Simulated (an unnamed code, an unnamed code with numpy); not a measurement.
# MgO: Seebeck coefficient, 300 K against p-type doping, fitted and tested on a withheld row

System: MgO, 1 Mg and 1 O in the cell, space group P-6m2. Cell as run: a = 2.909, b = 2.909, c = 2.657 Å, angles 90.0, 90.0, 120.0°, 2 atoms. From the study “Band extrema and thermoelectric coefficients of MgO”.

Method: DFT PBEsol, scalar-relativistic, plane waves, PAW (unnamed code). Settings shared by all rows: cutoff 420 eV. Semilocal functionals usually give gaps that are too small, and light masses that are too light along with them.

Boltzmann transport in rigid bands with a constant relaxation time, without phonon drag. Mean of the diagonal.

Results; the value marked ? is withheld:

| p-type doping (cm⁻³) | Seebeck coefficient, 300 K (μV/K) |
| --- | --- |
| 1.000e17 | 964.4 |
| 1.000e18 | 766.0 |
| 3.000e18 | 671.4 |
| 1.000e19 | 567.8 |
| 3.000e19 | 473.5 |
| 1.000e20 | ? |
| 3.000e20 | 280.7 |
| 1.000e21 | 189.2 |

Q: What Seebeck coefficient, 300 K should the row at p-type doping = 1.000e20 cm⁻³ hold? Fit a suitable law to the other rows.

**Law.** For a non-degenerate semiconductor the Seebeck coefficient moves by (k/e) ln 10 = 198 μV/K for each decade of carriers, a straight line in log10 n. Only rows with |S| over 200 μV/K (a picked bound, near the onset of degeneracy) and past any maximum of |S| are used. In symbols, S = c0 + c1 log10 n, with Seebeck coefficient, 300 K in μV/K.

**Fit.** Least squares on 6 rows: the means are 18.7385 for log10 n and 620.633 for the value; the sums about the means are Sxx = 7.27229 and Sxy = -1431.72. So c1 = Sxy/Sxx = -196.873 and c0 = 620.633 − c1 × 18.7385 = 4309.73.

| p-type doping (cm⁻³) | log10 n | computed | fit | computed − fit |
| --- | --- | --- | --- | --- |
| 1.000e17 | 17 | 964.4 | 962.89 | 1.51 |
| 1.000e18 | 18 | 766.0 | 766.02 | -0.02 |
| 3.000e18 | 18.477 | 671.4 | 672.11 | -0.71 |
| 1.000e19 | 19 | 567.8 | 569.14 | -1.34 |
| 3.000e19 | 19.477 | 473.5 | 475.23 | -1.73 |
| 3.000e20 | 20.477 | 280.7 | 278.36 | 2.34 |

The slope is -197 μV/K a decade, 99 % of the non-degenerate 198.

**Prediction.** At p-type doping = 1.000e20 cm⁻³, log10 n = 20, so the law predicts 372.27 μV/K. The computed value is 371.3 μV/K, 0.97 below the prediction (0.3 % of it). The row lies between fitted rows, so this is an interpolation. The miss is smaller than the rms residual of the fit, 1.48.

Wall times in the study that this comes from, which may hold more runs than are used here (unnamed code, PBEsol, MgO, 2 atoms, cutoff 420 eV), all on 1 × NVIDIA GB200 (shared by up to 2 runs) with 16 threads of Arm Neoverse V2, shared host:

| run | k-mesh | dense mesh | runs | wall time |
| --- | --- | --- | --- | --- |
| SCF | 9×9×6 | – | 1 | 1.1 s |
| cell relaxation | 9×9×8 | – | 2 | 2 to 3.9 s each |
| SCF, dense-mesh levels and bands, from a saved state | 9×9×8 | 18×18×18 | 1 | 1.6 s |
| SCF and states at listed k-points, from a saved state | 9×9×8 | – | 1 | 1 s |

Each time is that of one step. Some steps read the files of earlier runs, which need not all be listed here.

[Hosts, paths, dates, database ids (printed as entryN), source tags and the programs' standing remarks are cut or masked in the printed files.]
